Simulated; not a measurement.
# Bands by layer and vacuum level of the (110) face of hcp Sc (20-atom slab), part 2 of 3

Wanted: the bands by layer, the work function or ionisation potential, and valence spectra of the (110) face of hcp Sc (20-atom slab).

DFT, PBEsol, plane-wave PAW, default files, scalar-relativistic.

So far, work function, upper face (eV): step 2 (relaxing the atoms) 3.22.

**3. Bands by layer**

This is the main run. States are solved along the surface zone's path and weighed by where they lie along the normal, since photoemission sees the top layers.

The input, input.yaml:

```yaml
crystal:
  lattice:
    - [5.2733, 0.0, 0.0]
    - [0.0, 5.7313561222, 0.0]
    - [0.0, 0.0, 30.8905]
  atoms:
    - { symbol: Sc, position: [0.75, 0.3168063239, 0.7345926049] }
    - { symbol: Sc, position: [0.25, 0.6831936761, 0.7345926049] }
    - { symbol: Sc, position: [0.75, 0.8263041576, 0.6835756406] }
    - { symbol: Sc, position: [0.25, 0.1736958424, 0.6835756406] }
    - { symbol: Sc, position: [0.75, 0.3282607217, 0.6334640514] }
    - { symbol: Sc, position: [0.25, 0.6717392783, 0.6334640514] }
    - { symbol: Sc, position: [0.75, 0.833333333, 0.580340234] }
    - { symbol: Sc, position: [0.25, 0.166666667, 0.580340234] }
    - { symbol: Sc, position: [0.75, 0.333333333, 0.526780078] }
    - { symbol: Sc, position: [0.25, 0.666666667, 0.526780078] }
    - { symbol: Sc, position: [0.75, 0.833333333, 0.473219922] }
    - { symbol: Sc, position: [0.25, 0.166666667, 0.473219922] }
    - { symbol: Sc, position: [0.75, 0.333333333, 0.419659766] }
    - { symbol: Sc, position: [0.25, 0.666666667, 0.419659766] }
    - { symbol: Sc, position: [0.75, 0.8282607217, 0.3665359486] }
    - { symbol: Sc, position: [0.25, 0.1717392783, 0.3665359486] }
    - { symbol: Sc, position: [0.75, 0.3263041576, 0.3164243594] }
    - { symbol: Sc, position: [0.25, 0.6736958424, 0.3164243594] }
    - { symbol: Sc, position: [0.75, 0.8168063239, 0.2654073951] }
    - { symbol: Sc, position: [0.25, 0.1831936761, 0.2654073951] }
kpoints:
  mp_grid: { grid: [8, 8, 1] }
scf:
  occupations: { method: fermi_dirac, width: 0.05 }
  n_extra_bands: 28
hamiltonian:
  xc: pbesol
  pseudopotentials: { kind: paw }
output:
  forces: true
  write_potential: true
  volumetric_format: []
  efg: { contact_densities: true }
  dos:
    projected:
      site_lists:
        layer_1: [0, 1]
        layer_2: [2, 3]
        layer_3: [5, 4]
        middle: [8, 9, 10, 11]
        other_layers: [6, 7, 12, 13, 14, 15, 16, 17, 18, 19]
    de: 0.05
    e_range: [-30, 12]
    method: { smearing: { sigma: 0.15, scheme: gaussian } }
  eigenstates:
    kpoints:
      - [0.5, 0.0, 0.0]
      - [0.45, 0.0, 0.0]
      - [0.4, 0.0, 0.0]
      - [0.35, 0.0, 0.0]
      - [0.3, 0.0, 0.0]
      - [0.25, 0.0, 0.0]
      # [... 28 more points ...]
      - [0.5, 0.125, 0.0]
      - [0.5, 0.0625, 0.0]
    e_range: [-8.0, 4.0]
    unfold:
      supercell_matrix: [[1, 0, 0], [0, 1, 0], [0, 0, 1]]
      layers:
        axis: 3
        edges: [0.135918, 0.34148, 0.423925, 0.576075, 0.658518, 0.86408]
```

Started as:

```bash
$ dft run input.yaml --threads 4 --pin off --max-ram 12288MiB --backend cpu --events-out ev --progress --plain --runs-dir out
```

Numbers of over 12 decimals in the logs are rounded to 6 here.

Output:

```text
[...]
Crystal: 20 atoms, lattice volume = 933.609 Å³
Basis set: ecut = 420 eV, 18205 PW (Γ), exchange–correlation on 72×80×432 points (8 copies of the dense FFT grid, shifted against one another)
Bands: 138, of which v1, the nominal top of the filled ones, is band 110 counted from 1 (109 counted from 0)
Symmetry: 8 space group operations
[...]
k-points: 25 of 64
[...]
SCF iter   1: F=—  HF=-42222.150428 eV  |F-HF|=—  |Δ(HF+E_count)|=         —  Δρ=3.67e-3  dr2=2.68e-1  ethr=1.77e-3  ⟨swp⟩=11.0  Hψ=17686  notcnv=0
[...]
SCF iter   9: F=-42222.126335 eV  HF=-42222.126335 eV  |F-HF|=1.08e-8  |Δ(HF+E_count)|=   5.91e-8  Δρ=1.77e-6  dr2=7.92e-8  ethr=4.55e-11  ⟨swp⟩=13.6  Hψ=25992  notcnv=0
SCF 1 converged in 9 iterations: F = -42222.126335 eV  dr2 = 7.92e-8
[...]
NSCF: frozen V_eff on 36 k-points
[...]
SCF converged after 9 iterations
Free energy (F): -42222.126335 eV
[...]
Internal energy: -42221.730890 eV  (E = F + TS)
E sigma→0 (E₀):  -42221.928613 eV
Entropy (-TS):   -0.395444 eV (-19.772 meV/atom)
Fermi energy:    3.392712 eV
[...]
--- Forces (eV/Å), atoms counted from 1 ---
  atom   1  Sc     0.00000000     0.00705614     0.00138161
  atom   2  Sc    -0.00000000    -0.00705614     0.00138161
  atom   3  Sc    -0.00000000    -0.01255451     0.00825142
  atom   4  Sc     0.00000000     0.01255451     0.00825142
  atom   5  Sc    -0.00000000     0.01007969    -0.01166840
  atom   6  Sc     0.00000000    -0.01007969    -0.01166840
  atom   7  Sc     0.00000000    -0.02198735    -0.19147330
  atom   8  Sc     0.00000000     0.02198735    -0.19147330
  atom   9  Sc    -0.00000000    -0.00006499    -0.02642103
  atom  10  Sc     0.00000000     0.00006499    -0.02642103
  atom  11  Sc    -0.00000000    -0.00006499     0.02642103
  atom  12  Sc     0.00000000     0.00006499     0.02642103
  atom  13  Sc    -0.00000000    -0.02198735     0.19147330
  atom  14  Sc    -0.00000000     0.02198735     0.19147330
  atom  15  Sc    -0.00000000     0.01007969     0.01166840
  atom  16  Sc     0.00000000    -0.01007969     0.01166840
  atom  17  Sc    -0.00000000    -0.01255451    -0.00825142
  atom  18  Sc     0.00000000     0.01255451    -0.00825142
  atom  19  Sc     0.00000000     0.00705614    -0.00138161
  atom  20  Sc    -0.00000000    -0.00705614    -0.00138161
  max |Σ_I F_I| component: 3.51e-17 eV/Å
--- PAW observables at the nuclei: V_zz in 10²¹ V/m², potentials from the cell's mean, atoms counted from 1 ---
  atom   1  Sc V_zz =    +1.985222   η = 0.3706   by run symmetry: allowed
            electrostatic potential = -2361.419887 V   contact ρ = 48433.602261 e/Å³
  atom   2  Sc V_zz =    +1.985222   η = 0.3706   by run symmetry: allowed
            electrostatic potential = -2361.419887 V   contact ρ = 48433.602261 e/Å³
  atom   3  Sc V_zz =    -1.861310   η = 0.6944   by run symmetry: allowed
            electrostatic potential = -2362.322868 V   contact ρ = 48432.781247 e/Å³
  atom   4  Sc V_zz =    -1.861310   η = 0.6944   by run symmetry: allowed
            electrostatic potential = -2362.322868 V   contact ρ = 48432.781247 e/Å³
  atom   5  Sc V_zz =    -0.590035   η = 0.9525   by run symmetry: allowed
            electrostatic potential = -2362.344831 V   contact ρ = 48432.625561 e/Å³
  atom   6  Sc V_zz =    -0.590035   η = 0.9525   by run symmetry: allowed
            electrostatic potential = -2362.344831 V   contact ρ = 48432.625561 e/Å³
  atom   7  Sc V_zz =    +0.716513   η = 0.3556   by run symmetry: allowed
            electrostatic potential = -2362.262789 V   contact ρ = 48432.685155 e/Å³
  atom   8  Sc V_zz =    +0.716513   η = 0.3556   by run symmetry: allowed
            electrostatic potential = -2362.262789 V   contact ρ = 48432.685155 e/Å³
  atom   9  Sc V_zz =    +0.876108   η = 0.3073   by run symmetry: allowed
            electrostatic potential = -2362.196725 V   contact ρ = 48432.620096 e/Å³
  atom  10  Sc V_zz =    +0.876108   η = 0.3073   by run symmetry: allowed
            electrostatic potential = -2362.196725 V   contact ρ = 48432.620096 e/Å³
  atom  11  Sc V_zz =    +0.876108   η = 0.3073   by run symmetry: allowed
            electrostatic potential = -2362.196725 V   contact ρ = 48432.620096 e/Å³
  atom  12  Sc V_zz =    +0.876108   η = 0.3073   by run symmetry: allowed
            electrostatic potential = -2362.196725 V   contact ρ = 48432.620096 e/Å³
  atom  13  Sc V_zz =    +0.716513   η = 0.3556   by run symmetry: allowed
            electrostatic potential = -2362.262789 V   contact ρ = 48432.685155 e/Å³
  atom  14  Sc V_zz =    +0.716513   η = 0.3556   by run symmetry: allowed
            electrostatic potential = -2362.262789 V   contact ρ = 48432.685155 e/Å³
  atom  15  Sc V_zz =    -0.590035   η = 0.9525   by run symmetry: allowed
            electrostatic potential = -2362.344831 V   contact ρ = 48432.625561 e/Å³
  atom  16  Sc V_zz =    -0.590035   η = 0.9525   by run symmetry: allowed
            electrostatic potential = -2362.344831 V   contact ρ = 48432.625561 e/Å³
  atom  17  Sc V_zz =    -1.861310   η = 0.6944   by run symmetry: allowed
            electrostatic potential = -2362.322868 V   contact ρ = 48432.781247 e/Å³
  atom  18  Sc V_zz =    -1.861310   η = 0.6944   by run symmetry: allowed
            electrostatic potential = -2362.322868 V   contact ρ = 48432.781247 e/Å³
  atom  19  Sc V_zz =    +1.985222   η = 0.3706   by run symmetry: allowed
            electrostatic potential = -2361.419887 V   contact ρ = 48433.602261 e/Å³
  atom  20  Sc V_zz =    +1.985222   η = 0.3706   by run symmetry: allowed
            electrostatic potential = -2361.419887 V   contact ρ = 48433.602261 e/Å³
--- Band table (eV; the first three rows and the last of 25) ---
  k-point 0: bands = [... 106 lower, 3.0334, 3.0388, 3.0651, 3.1403, 3.1991, 3.2406, 3.3800, 3.3827, ... 24 higher]
  k-point 1: bands = [... 106 lower, 3.0097, 3.0474, 3.1245, 3.1480, 3.1711, 3.2184, 3.3744, 3.3795, ... 24 higher]
  k-point 2: bands = [... 106 lower, 3.0668, 3.0810, 3.1538, 3.1803, 3.1942, 3.2780, 3.3194, 3.3657, ... 24 higher]
  k-point 24: bands = [... 106 lower, 3.4864, 3.4864, 3.5844, 3.5844, 3.5844, 3.5844, 3.6818, 3.6818, ... 24 higher]
```

Run time: 2.1 min. Hardware: 4 threads of AMD EPYC 7R13 (Zen 3), shared host; peak memory 5.1 GiB; 8.1 min of CPU time.

Numbers from this step:

* free energy: -42222.1263 eV
* energy at zero smearing: -42221.9286 eV
* smearing term TS: 0.3954 eV
* Fermi energy: 3.393 eV
* zero of energy: Fermi level
* share of occupied states in no projected shell: 0.0149 of the occupied states in the window
* DOS at the Fermi level: 47.30 states/eV/cell
* work function, upper face: 3.221 eV
* work function, lower face: 3.221 eV

A(k,E), total over k along the path and E. Zero: Fermi level.

Values in eV⁻¹, 12 rows by 16 columns, each cell a mean:
```
21.6 18.7 15.5 12.8 11.7 11.5 11.3 10.7 11.0 12.4 14.5 18.8 21.5 22.7 22.9 22.0
20.3 20.2 18.6 15.9 15.1 15.5 17.0 18.5 19.0 19.7 19.9 19.0 17.9 18.6 18.6 19.9
10.1 10.9 13.8 17.6 18.4 18.0 16.9 17.0 16.6 14.1  7.7  3.5  2.3  4.7  8.5 10.0
 6.4  6.6  6.5  6.7  6.6  6.6  4.9  3.5  3.4  4.4  9.7 12.6 12.5 12.2  8.6  6.3
 3.5  3.7  3.2  1.9  1.8  2.5  3.9  3.5  3.1  3.5  4.9  7.8 10.7  6.0  4.5  3.8
 4.1  2.7  1.6  1.5  1.5  1.5  2.4  3.8  4.0  4.6  4.7  3.7  2.0  4.5  4.4  4.2
 2.6  2.1  1.6  1.4  1.4  1.5  1.8  3.1  3.8  2.9  1.1  0.3  0.3  0.4  1.5  2.6
 0.2  1.2  2.2  1.8  1.6  1.9  2.1  0.7  0.3  0.2  0.2  0.1  0.1  0.1  0.2  0.2
 0.1  0.1  0.3  1.0  1.3  1.0  0.2  0.1  0.1  0.1  0.1  0.1  0.1  0.1  0.1  0.1
 0.1  0.1  0.1  0.1  0.1  0.1  0.1  0.1  0.1  0.1  0.1  0.1  0.1  0.1  0.1  0.1
 0.0  0.0  0.0  0.1  0.1  0.1  0.0  0.0  0.0  0.0  0.0  0.0  0.0  0.0  0.0  0.0
 0.0  0.0  0.0  0.0  0.0  0.0  0.0  0.0  0.0  0.0  0.0  0.0  0.0  0.0  0.0  0.0
```
Columns: k along the path (Å⁻¹) from 0 to 2.29 (not evenly spaced); rows upwards: E (eV) from -7.7 to 0.981.

A(k,E), top over k along the path and E. Zero: Fermi level.

Ten even steps from '0' (0.0 eV⁻¹) to '9' (7.3 eV⁻¹), each cell a mean:
```
6666566555566666666666666789999987666
5555443332222223333333444444444445555
6665555444444445566666677888888887766
4445566566666666555554432111111111234
3333334455554444555554321000000013333
2222222212222111100001234433333433222
1111111111111111101111112333233221111
1001110000000011110001111123332111111
0111000000000000111110011111211111000
1100000000000001101111111110001111111
1000000000000000010011110000000001111
0000000000000000001100000000000000000
0000000000000000000000000000000000000
0000000000000000000000000000000000000
0000000000000000000000000000000000000
0000000000000000000000000000000000000
0000000000000000000000000000000000000
0000000000000000000000000000000000000
0000000000000000000000000000000000000
0000000000000000000000000000000000000
0000000000000000000000000000000000000
0000000000000000000000000000000000000
```
Columns: k along the path (Å⁻¹) from 0 to 2.29 (not evenly spaced); rows upwards: E (eV) from -7.7 to 0.981.

A(k,E), middle over k along the path and E. Zero: Fermi level.

Values in eV⁻¹, 12 rows by 16 columns, each cell a mean:
```
6.2 5.2 3.9 2.9 2.4 2.1 1.8 1.6 1.6 2.0 2.7 4.3 5.4 6.0 6.6 6.4
5.6 5.5 5.1 4.2 4.0 4.1 4.5 4.9 5.0 5.2 5.3 4.9 4.3 4.7 4.8 5.5
2.4 2.8 3.9 5.3 5.6 5.4 5.0 5.0 4.9 4.0 1.8 0.6 0.4 0.9 2.1 2.4
2.0 2.0 1.8 1.9 2.0 1.9 1.5 0.9 0.9 1.2 3.0 3.5 3.4 3.5 2.5 1.9
1.0 1.0 1.0 0.5 0.4 0.7 1.0 1.0 0.9 1.0 1.5 2.3 3.1 1.9 1.4 1.1
1.1 0.9 0.4 0.4 0.4 0.4 0.7 1.0 1.0 1.1 1.3 1.3 0.8 1.5 1.1 0.9
1.0 0.5 0.5 0.4 0.4 0.5 0.5 1.0 1.3 1.2 0.5 0.1 0.1 0.1 0.7 1.1
0.1 0.5 0.7 0.4 0.3 0.4 0.7 0.3 0.1 0.1 0.0 0.0 0.0 0.0 0.1 0.1
0.0 0.0 0.1 0.5 0.6 0.4 0.1 0.0 0.0 0.0 0.0 0.0 0.0 0.0 0.0 0.0
0.0 0.0 0.0 0.0 0.0 0.0 0.0 0.0 0.0 0.0 0.0 0.0 0.0 0.0 0.0 0.0
0.0 0.0 0.0 0.0 0.0 0.0 0.0 0.0 0.0 0.0 0.0 0.0 0.0 0.0 0.0 0.0
0.0 0.0 0.0 0.0 0.0 0.0 0.0 0.0 0.0 0.0 0.0 0.0 0.0 0.0 0.0 0.0
```
Columns: k along the path (Å⁻¹) from 0 to 2.29 (not evenly spaced); rows upwards: E (eV) from -7.7 to 0.981.

Peaks of A(k,E) at the labelled points: for each region the eleven nearest the zero at most, each over 6 % of that point's highest, and the highest may be left out; weight and spread sum the levels within three half widths or 0.3 eV, so near peaks share levels. Peaks of the spectral function, the first 40 of 108 rows:

| point | weight on | E (eV) | A (1/eV) | weight near the peak | rms spread of levels (eV) |
| --- | --- | --- | --- | --- | --- |
| X | total | -1.06 | 10.89 | 4 | 0.105 |
| X | total | -0.86 | 11.36 | 6 | 0.178 |
| X | total | -0.62 | 12.25 | 6 | 0.156 |
| X | total | -0.48 | 12.45 | 4 | 0.077 |
| X | total | -0.16 | 21.21 | 10 | 0.117 |
| X | total | 0.1 | 29.74 | 18 | 0.167 |
| X | total | 0.22 | 32.65 | 16 | 0.133 |
| X | total | 0.46 | 19.95 | 16 | 0.2 |
| X | total | 0.76 | 28.26 | 12 | 0.12 |
| X | top | -1.06 | 2.34 | 0.867 | 0.105 |
| X | top | -0.86 | 2.505 | 1.452 | 0.182 |
| X | top | -0.62 | 3.387 | 1.604 | 0.149 |
| X | top | -0.48 | 3.48 | 1.177 | 0.077 |
| X | top | -0.16 | 5.564 | 2.239 | 0.117 |
| X | top | 0.08 | 5.578 | 3.624 | 0.183 |
| X | top | 0.28 | 5.71 | 3.15 | 0.169 |
| X | top | 0.56 | 3.788 | 2.851 | 0.19 |
| X | top | 0.74 | 6.207 | 2.843 | 0.145 |
| X | top | 0.88 | 5.045 | 2.499 | 0.123 |
| X | middle | -1.38 | 5.549 | 1.37 | 0.015 |
| X | middle | -1.06 | 1.736 | 0.808 | 0.092 |
| X | middle | -0.86 | 3.158 | 1.396 | 0.154 |
| X | middle | -0.64 | 3.305 | 1.532 | 0.149 |
| X | middle | -0.5 | 2.576 | 0.93 | 0.075 |
| X | middle | -0.16 | 4.572 | 2.183 | 0.115 |
| X | middle | 0.22 | 12.1 | 5.158 | 0.13 |
| X | middle | 0.46 | 6.55 | 5.135 | 0.193 |
| X | middle | 0.76 | 8.943 | 3.268 | 0.108 |
| Γ | total | -1.52 | 12.22 | 5 | 0.14 |
| Γ | total | -1.26 | 10.49 | 4 | 0.132 |
| Γ | total | -0.74 | 21.96 | 14 | 0.159 |
| Γ | total | -0.48 | 32.76 | 17 | 0.156 |
| Γ | total | -0.02 | 14.59 | 6 | 0.116 |
| Γ | total | 0.28 | 7.897 | 5 | 0.181 |
| Γ | total | 0.44 | 8.005 | 4 | 0.155 |
| Γ | total | 0.66 | 12.14 | 6 | 0.166 |
| Γ | top | -1.52 | 1.83 | 0.834 | 0.139 |
| Γ | top | -1.26 | 2.132 | 0.747 | 0.131 |
| Γ | top | -0.74 | 4.808 | 2.583 | 0.141 |
| Γ | top | -0.5 | 5.241 | 2.833 | 0.16 |

The DOS has structure finer than the step of the table below, so its rows give means over 2 eV, whole bins alone (the curve runs from -30.0 to 0.725 eV). Peaks (eV: height): total -28.6: 73.4, -27.8: 227, -0.1: 47.4; Sc 3d -0.1: 40.6; Sc 4s -1.5: 6.88; Sc 4p* 0.0: 5.22; Sc 3p -28.6: 73.0, -27.8: 226.

* holds the states left over by the projection beside any projected weight of its own. The DOS by E, zero at the Fermi level; means over each step; values in states/eV/cell:

| E (eV) | total | Sc 3d | Sc 4s | Sc 4p* | Sc 3p |
| --- | --- | --- | --- | --- | --- |
| -28 | 60.0 | 0.175 | 0.176 | 0 | 59.6 |
| -26 | 0 | 0 | 0 | 0 | 0 |
| -24 | 0 | 0 | 0 | 0 | 0 |
| -22 | 0 | 0 | 0 | 0 | 0 |
| -20 | 0 | 0 | 0 | 0 | 0 |
| -18 | 0 | 0 | 0 | 0 | 0 |
| -16 | 0 | 0 | 0 | 0 | 0 |
| -14 | 0 | 0 | 0 | 0 | 0 |
| -12 | 0 | 0 | 0 | 0 | 0 |
| -10 | 0 | 0 | 0 | 0 | 0 |
| -8 | 0 | 0 | 0 | 0 | 0 |
| -6 | 0.0234 | 0 | 0.0233 | 9.8e-5 | 0 |
| -4 | 2.93 | 0.137 | 2.74 | 0.0556 | 0 |
| -2 | 11.3 | 5.22 | 5.65 | 0.392 | 0 |

Sums over each group's atoms; a table of it gives point samples, which can step over narrow peaks. Table of DOS of the group by E, zero at the Fermi level; 7 of 15 lines; values in states/eV:

| E (eV) | other layers: Sc 3d | middle: Sc 3d | other layers: Sc 4s | layer 1: Sc 3d | layer 2: Sc 3d | layer 3: Sc 3d | middle: Sc 4s |
| --- | --- | --- | --- | --- | --- | --- | --- |
| -29 | 0.00158 | 1.8e-5 | 0.00172 | 1.9e-4 | 8.0e-4 | 5.6e-4 | 4.7e-5 |
| -28 | 0.267 | 0.148 | 0.297 | 0.0259 | 0.0358 | 0.0607 | 0.165 |
| -27 | 0 | 0 | 0 | 0 | 0 | 0 | 0 |
| -26 | 0 | 0 | 0 | 0 | 0 | 0 | 0 |
| -25 | 0 | 0 | 0 | 0 | 0 | 0 | 0 |
| -24 | 0 | 0 | 0 | 0 | 0 | 0 | 0 |
| -23 | 0 | 0 | 0 | 0 | 0 | 0 | 0 |
| -22 | 0 | 0 | 0 | 0 | 0 | 0 | 0 |
| -21 | 0 | 0 | 0 | 0 | 0 | 0 | 0 |
| -20 | 0 | 0 | 0 | 0 | 0 | 0 | 0 |
| -19 | 0 | 0 | 0 | 0 | 0 | 0 | 0 |
| -18 | 0 | 0 | 0 | 0 | 0 | 0 | 0 |
| -17 | 0 | 0 | 0 | 0 | 0 | 0 | 0 |
| -16 | 0 | 0 | 0 | 0 | 0 | 0 | 0 |
| -15 | 0 | 0 | 0 | 0 | 0 | 0 | 0 |
| -14 | 0 | 0 | 0 | 0 | 0 | 0 | 0 |
| -13 | 0 | 0 | 0 | 0 | 0 | 0 | 0 |
| -12 | 0 | 0 | 0 | 0 | 0 | 0 | 0 |
| -11 | 0 | 0 | 0 | 0 | 0 | 0 | 0 |
| -10 | 0 | 0 | 0 | 0 | 0 | 0 | 0 |
| -9 | 0 | 0 | 0 | 0 | 0 | 0 | 0 |
| -8 | 0 | 0 | 0 | 0 | 0 | 0 | 0 |
| -7 | 0 | 0 | 0 | 0 | 0 | 0 | 0 |
| -6 | 0 | 0 | 0 | 0 | 0 | 0 | 0 |
| -5 | 2.9e-4 | 7.5e-5 | 0.247 | 8.1e-5 | 7.6e-5 | 4.6e-5 | 0.184 |
| -4 | 0.0331 | 0.0196 | 1.40 | 0.00599 | 0.00734 | 0.00559 | 0.609 |
| -3 | 0.306 | 0.137 | 2.43 | 0.0421 | 0.0500 | 0.0610 | 0.952 |
| -2 | 1.69 | 0.780 | 3.14 | 0.213 | 0.299 | 0.421 | 1.21 |
| -1 | 7.86 | 2.97 | 2.22 | 1.32 | 1.80 | 1.71 | 0.745 |
| 0 | 19.0 | 6.98 | 0.953 | 5.21 | 3.86 | 2.98 | 0.328 |

Simulated valence spectra by photon energy, shown to 13 eV, since a deeper line would dwarf them at some energies; the 100 % can be that line's tail at the edge; this run's widths, added to any smearing of the DOS itself: Gaussian 0.3 eV, Lorentzian 0.1 eV plus 0.08 an eV of depth. Table of intensity by binding energy, zero at the Fermi level; values in % of the maximum within 13 eV:

| binding energy (eV) | 21.2 eV | 40.8 eV | 1486.7 eV | 9251.7 eV |
| --- | --- | --- | --- | --- |
| -1.0 | 1.29 | 1.26 | 5.34 | 3.00 |
| -0.5 | 3.66 | 3.64 | 8.01 | 4.41 |
| 0.0 | 65.3 | 66.5 | 66.3 | 25.1 |
| 0.5 | 79.3 | 75.9 | 86.6 | 42.5 |
| 1.0 | 51.0 | 49.4 | 83.0 | 76.0 |
| 1.5 | 29.3 | 27.3 | 79.5 | 99.0 |
| 2.0 | 13.2 | 12.3 | 65.9 | 96.2 |
| 2.5 | 6.00 | 5.66 | 53.0 | 82.5 |
| 3.0 | 3.09 | 2.94 | 44.7 | 71.1 |
| 3.5 | 1.63 | 1.58 | 35.9 | 56.8 |
| 4.0 | 0.920 | 0.900 | 28.3 | 43.7 |
| 4.5 | 0.529 | 0.517 | 20.2 | 29.1 |
| 5.0 | 0.309 | 0.298 | 12.1 | 14.1 |
| 5.5 | 0.202 | 0.194 | 8.09 | 6.32 |
| 6.0 | 0.152 | 0.146 | 7.27 | 4.47 |
| 6.5 | 0.121 | 0.116 | 7.13 | 3.85 |
| 7.0 | 0.0997 | 0.0957 | 7.21 | 3.58 |
| 7.5 | 0.0837 | 0.0804 | 7.40 | 3.47 |
| 8.0 | 0.0714 | 0.0686 | 7.66 | 3.45 |
| 8.5 | 0.0617 | 0.0593 | 7.97 | 3.49 |
| 9.0 | 0.0539 | 0.0518 | 8.33 | 3.57 |
| 9.5 | 0.0475 | 0.0457 | 8.73 | 3.69 |
| 10.0 | 0.0422 | 0.0406 | 9.18 | 3.83 |
| 10.5 | 0.0378 | 0.0363 | 9.67 | 3.99 |
| 11.0 | 0.0340 | 0.0327 | 10.2 | 4.18 |
| 11.5 | - | 0.0296 | 10.8 | 4.40 |
| 12.0 | - | 0.0269 | 11.5 | 4.65 |
| 12.5 | - | 0.0246 | 12.2 | 4.92 |

Maxima picked by a test of local sharpness, so broad peaks and shoulders can be missing; peaks within 0.45 eV of a curve's cut are left out. Valence peaks, by row:

| photon energy (eV) | binding energy (eV) | height (% of the maximum within 13 eV) | main shell | its share (%) |
| --- | --- | --- | --- | --- |
| 21.2 | 0.2 | 100 | Sc 3d | 99.65 |
| 40.8 | 0.2 | 100 | Sc 3d | 99.66 |
| 1487 | 27.95 | 1975 | Sc 3p | 99.95 |
| 1487 | 0.85 | 84.26 | Sc 3d | 51.84 |
| 1487 | 0.25 | 100 | Sc 3d | 72.77 |
| 9252 | 27.95 | 779.2 | Sc 3p | 99.81 |
| 9252 | 1.6 | 100 | Sc 4s | 96.86 |

(Continued in part 3 of 3.)

[Logs are printed without paths, hosts, clocks, repeated set-up lines and the standing remarks that a program may print on its own settings, such as how far it seeks lower states.]

[Hosts, paths, dates, database ids (printed as entryN), source tags and the programs' standing remarks are cut or masked in the printed files.]

[Maps of the electrostatic potential energy from the program leave out the sawtooth potential of an applied field or a dipole correction, so their vacuum need not be flat; work functions include it.]
